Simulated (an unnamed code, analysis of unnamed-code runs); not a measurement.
# Ag_Sr (0) in a 64-atom cell of SrO (Fm-3m), part 3 of 3

One charge state (0) of a substitutional impurity in SrO (Fm-3m), run in a cell of 64 host atoms with 1 Sr taken out and 1 Ag put in.

unnamed code; plane-wave PAW DFT, PBE; relaxation and single points of a defect supercell.

So far: The starting structure; Geometry, PBE; Single point.

**3. Single point (continued)**

Level of this step: plane-wave PAW DFT, PBE; single point of a neutral defect supercell on the structure relaxed with PBE (unnamed code).

Valence density in the ac plane at fractional y = 0.500, through the centre, with atoms of Sr and O and Ag within 0.45 Å of it. It is the smooth field of the valence electrons, not physical close to the nuclei.

Ten steps, logarithmic in the rise over the least value, from '_' (0 e/Å³) to '@' (17 e/Å³), each cell a mean:
```
++++==....--**##**--....==++++++++--..::++**##++::..::++++
====::____::--==--..____::======--..__..::--==::..__..--==
::..________......________..::::..______........______....
::....____..::--::..____..::--::..______::--::..______..::
**==::....--++++++==....::++****==....::==++++==::__..--++
##**--..::==++++++++::..--**####++::..==++++++++--..::++##
##++--....==++++++++::..::++****==....--++++++++--..::==**
----..____::==++==--..__..::--::..____::==++==--..____::--
....________..::::..______......________..::::..________..
--::..____..::::..______..::====::..____..::::::______..--
++++--....--++++==::__..--**%%%%**--....--++++==::..::==++
++++==::::++####**--....==%%@@@@##==..::==####**--..--++++
++++==..::==**##++::....==##@@%%**--....==**##**--..::++++
====::__..::--==::..____..--++++--..____::--==--..__..--==
::..________......________........______........______....
::..______..------::______......______..::----::______..::
++==::....--++++++==::__..--====::....--++++++==::__..--++
##**--..::==++++++++--..--**####==::..==++++++++--..::==##
##++--....==++++++==::..--**####++::..--++++++++::..::==**
==--..____::--====::..__::--++==--..__..--====--..__..::--
....________......________..::::..______........________..
--::..____..::::::..____..::----::______..::::..______..--
++++--....::++++++::....--++++++==::__..--++++==::__::==++
++++==::..==######==..::==++++++++--..::++####**--..--++++
```
Columns run along a (10.4 Å), rows up along c (10.4 Å). Atoms in or near the plane, at fractional coordinates: Sr at (0.00, 0.00), Sr at (0.26, 0.26), O at (0.00, 0.25), O at (0.25, 0.00), Sr at (0.00, 0.50), Sr at (0.25, 0.75), O at (0.00, 0.75), O at (0.24, 0.50), Sr at (0.50, 0.00), Sr at (0.75, 0.26), O at (0.50, 0.24), O at (0.75, 0.00), Ag at (0.51, 0.51), Sr at (0.75, 0.75) and more.

ELF in the ac plane at fractional y = 0.500, through the centre, with atoms of Sr and O and Ag within 0.45 Å of it. It is the smooth field of the valence electrons, not physical close to the nuclei.

Ten even steps from '_' (0.04) to '@' (0.85), each cell a mean:
```
++%%%%::--@@@@##@@@@--::%%@@++**@@**..**@@%%##@@##..++@@##
@@%%++__..**%%%%%%**::__==%%@@@@##::__==##%%%%%%==__::##@@
::..______..::::::..______..::::..______..::::::..____..::
++++--____..==++++--____--++**++==::__..==++++--____..==++
@@@@##::..##@@@@@@@@::..##@@%%@@@@++__**@@@@@@@@++__==%%@@
==%%%%::--@@##::++@@++::%%@@==**@@++..%%%%::--@@##..++@@##
##@@%%::::@@%%==**@@++..**@@%%%%%%==..%%@@==++@@##..==@@%%
%%##++..__**@@@@@@%%::__--**##**++::__==@@@@@@%%--__--**%%
::....______::----..______........______::----..______..::
**++::__..==++++==::____..::----::..__..--==++++--____--**
%%@@##..--%%@@@@@@**....::++****++::__--%%@@@@@@**..--@@@@
..##@@::==@@**++%%%%::..--**@@%%**--..==%%##++%%##..++@@==
++%%%%::==@@%%##@@##::..--**####++::__==%%%%##@@##..++@@##
@@%%++__::##%%%%##==..__..--====--..__::**%%%%%%++__::##@@
::..______..::::..__________......______....::....____..::
++==--____--**####++____..------::____::**##**++..__..==++
@@@@##::..%%@@%%@@@@==..++%%%%%%##--..##@@%%%%@@++__==%%@@
++%%%%::--@@##__==@@++..##@@**##@@++..%%%%..::@@##..++@@##
##@@%%::::@@@@**%%@@==::%%@@++##@@++..##@@**##@@**..++@@%%
%%%%**..__==%%@@%%**....**%%%%%%%%==__--%%@@@@##::__--##%%
::....______..::..______..::--::::..____..::::..______..::
**++::__..==++++++--..__..==**++--____::==++++++::____--**
%%@@##..::%%@@@@@@%%::..##@@%%@@@@==__++@@@@@@@@**..==@@@@
..##@@----@@%%==%%@@--::@@%%..==@@**..**@@**++@@##..**@@==
```
Columns run along a (10.4 Å), rows up along c (10.4 Å). Atoms in or near the plane, at fractional coordinates: Sr at (0.00, 0.00), Sr at (0.26, 0.26), O at (0.00, 0.25), O at (0.25, 0.00), Sr at (0.00, 0.50), Sr at (0.25, 0.75), O at (0.00, 0.75), O at (0.24, 0.50), Sr at (0.50, 0.00), Sr at (0.75, 0.26), O at (0.50, 0.24), O at (0.75, 0.00), Ag at (0.51, 0.51), Sr at (0.75, 0.75) and more.

From the caveats of place-levels on the PBE run of this state at a 2×2×2 shifted mesh, each cut to its opening words:

- charge 0 (1 μB): its alignment with the host at atomic sites is doubtful: the mean over the far sites moves by -0.0875 eV from their farther parts to their nearer, more than [...]

**4. Results**

```yaml
charge: 0
total_moment: 1.00 μB, locked in the input
energy_gained_in_the_first_finished_relaxation_of_this_state_as_set_up: 0.63 eV, from the randomly displaced start
largest_displacement_from_the_ideal_sites: 0.13 Å
neighbours_of_ag57: O 2.65, O 2.65, O 2.65, O 2.78, O 2.78, O 2.78 Å
move_of_ag57_off_its_site: 0.08 Å
states_at_the_filling_edge: filled in part
largest_moment_in_an_atom_s_sphere: 0.12 μB on Ag57
```

At charge 0 the cell relaxes by 0.63 eV from its start (a figure that depends in part on that start) in its first finished relaxation; after the last one (PBE) atoms stand up to 0.13 Å from the ideal sites. place-levels (PBE) holds charge 0 at 1 μB, and puts (0/−1) at 0.09 eV above the valence top, with a gap of 3.33 eV. The energy fell by 0.628 eV from the randomly displaced start; against the sites as typed, O31 ends farthest off, by 0.13 Å, once the mean shift is taken out. Under PBE at a 2×2×2 shifted mesh, some levels at the filling edge are filled in part, under a smearing of 0.01 eV. Keep in mind: PBE makes the gap too small and tends to spread out bound carriers; spin–orbit coupling, which can matter with heavy atoms, is left out; force components of up to 0.35 eV/Å remain in a run at the final settings.

Measured cost of this study's runs, whether or not they are used above (unnamed code), on shared hosts:

| run | level | formula | atoms | charge | k-mesh | cutoff | hardware | runs | wall time |
| --- | --- | --- | --- | --- | --- | --- | --- | --- | --- |
| cell relaxation | PBE | SrO | 2 | 0 | 9×9×9 | 420 eV | 4 threads of AMD EPYC 9R45 (Zen 5) | 1 | 1.2 s |
| relaxation of atoms | PBE | Sr31AgO32 | 64 | -1 | 1×1×1 | 420 eV | 4 threads of Arm Neoverse V2 | 1 | 40 s |
| DFPT phonons | PBE | SrO | 2 | 0 | 8×8×8 | 420 eV | 4 threads of AMD EPYC 9R45 (Zen 5) | 1 | 3.8 s |
| relaxation of atoms | PBE, spin-polarised | Sr31AgO32 | 64 | 0 | 1×1×1 | 420 eV | 4 threads of Arm Neoverse V2 | 1 | 2.7 min |
| SCF | PBE | SrO | 2 to 64 | 0 | 1×1×1 to 9×9×9 | 420 eV | 4 threads of AMD EPYC 9R45 (Zen 5) | 2 | 0.22 to 2.5 s each |
| write-host-input (post-processing) | PBE | SrO | 2 | 0 | – | – | 4 threads of Arm Neoverse V2 | 2 | 0.27 to 0.29 s each |
| SCF and bands | PBE | SrO | 8 | 0 | 2×2×2 to 4×4×4 | 420 eV | 4 threads of Arm Neoverse V2 | 2 | 2.8 to 2.9 s each |
| SCF, from a saved state | PBE | Sr31AgO32 | 64 | -1 | 1×1×1 to 2×2×2 | 420 eV | 4 threads of Arm Neoverse V2 | 6 | 5.7 s to 1.8 min each |
| SCF, from a saved state | PBE, spin-polarised | Sr31AgO32 | 64 | -1 to 0 | 1×1×1 to 2×2×2 | 420 eV to 820 eV | 4 threads of Arm Neoverse V2 | 31 | 3.1 s to 5.6 min each |
| SCF and fields at the nuclei, from a saved state | PBE, spin-polarised | Sr31AgO32 | 64 | 0 | 2×2×2 | 420 eV | 4 threads of Arm Neoverse V2 | 1 | 5.3 min |
| place-levels (post-processing) | PBE | Sr31AgO32 | 64 | 0 | – | – | 4 threads of Arm Neoverse V2 | 1 | 0.19 s |
| relaxation of atoms, from a saved state | PBE, spin-polarised | Sr31AgO32 | 64 | -1 | 1×1×1 | 420 eV | 4 threads of Arm Neoverse V2 | 1 | 4 min |
| SCF, from a saved state | HSE06, spin-polarised | Sr31AgO32 | 64 | -1 | 1×1×1 | 420 eV | 4 threads of Arm Neoverse V2 | 4 | 2.6 to 13 min each |
| phonons of some atoms, from a saved state | PBE, spin-polarised | Sr31AgO32 | 64 | -1 | 1×1×1 | 420 eV | 4 threads of Arm Neoverse V2 | 1 | 11 min |
| sum-sidebands (post-processing) | PBE | Sr31AgO32 | 64 | -1 | – | – | 4 threads of Arm Neoverse V2 | 4 | 0.35 to 0.83 s each |
| SCF | PBE, spin-polarised | Sr31AgO32 | 64 | 0 | 1×1×1 | 820 eV | 4 threads of Arm Neoverse V2 | 1 | 2.5 min |
| phonons of some atoms, from a saved state | PBE | Sr31AgO32 | 64 | -1 | 1×1×1 | 420 eV | 4 threads of Arm Neoverse V2 | 1 | 11 min |
| cell relaxation | PBE | Sr; Ag | 1 | 0 | 11×11×11 to 16×16×16 | 420 eV | 1 thread of Intel Xeon at 2.80GHz (Skylake/Cascade Lake) | 2 | 6.4 to 13 s each |
| relaxation of atoms | PBE, spin-polarised | O | 2 | 0 | 1×1×1 | 420 eV | 1 thread of Intel Xeon at 2.80GHz (Skylake/Cascade Lake) | 1 | 89 s |

Each time is that of one step. Some steps read the files of earlier runs, which need not all be listed here.

[Logs are printed without paths, hosts, clocks, repeated set-up lines and the standing remarks that a program may print on its own settings, such as how far it seeks lower states.]

[Hosts, paths, dates, database ids (printed as entryN), source tags and the programs' standing remarks are cut or masked in the printed files.]

[A defect's name tells the site on which it was built; relaxed atoms can leave that site.]

[For some hosts the program warned that the k-mesh of the response run may be too coarse for force constants and the static dielectric constant; such warnings are not shown here.]
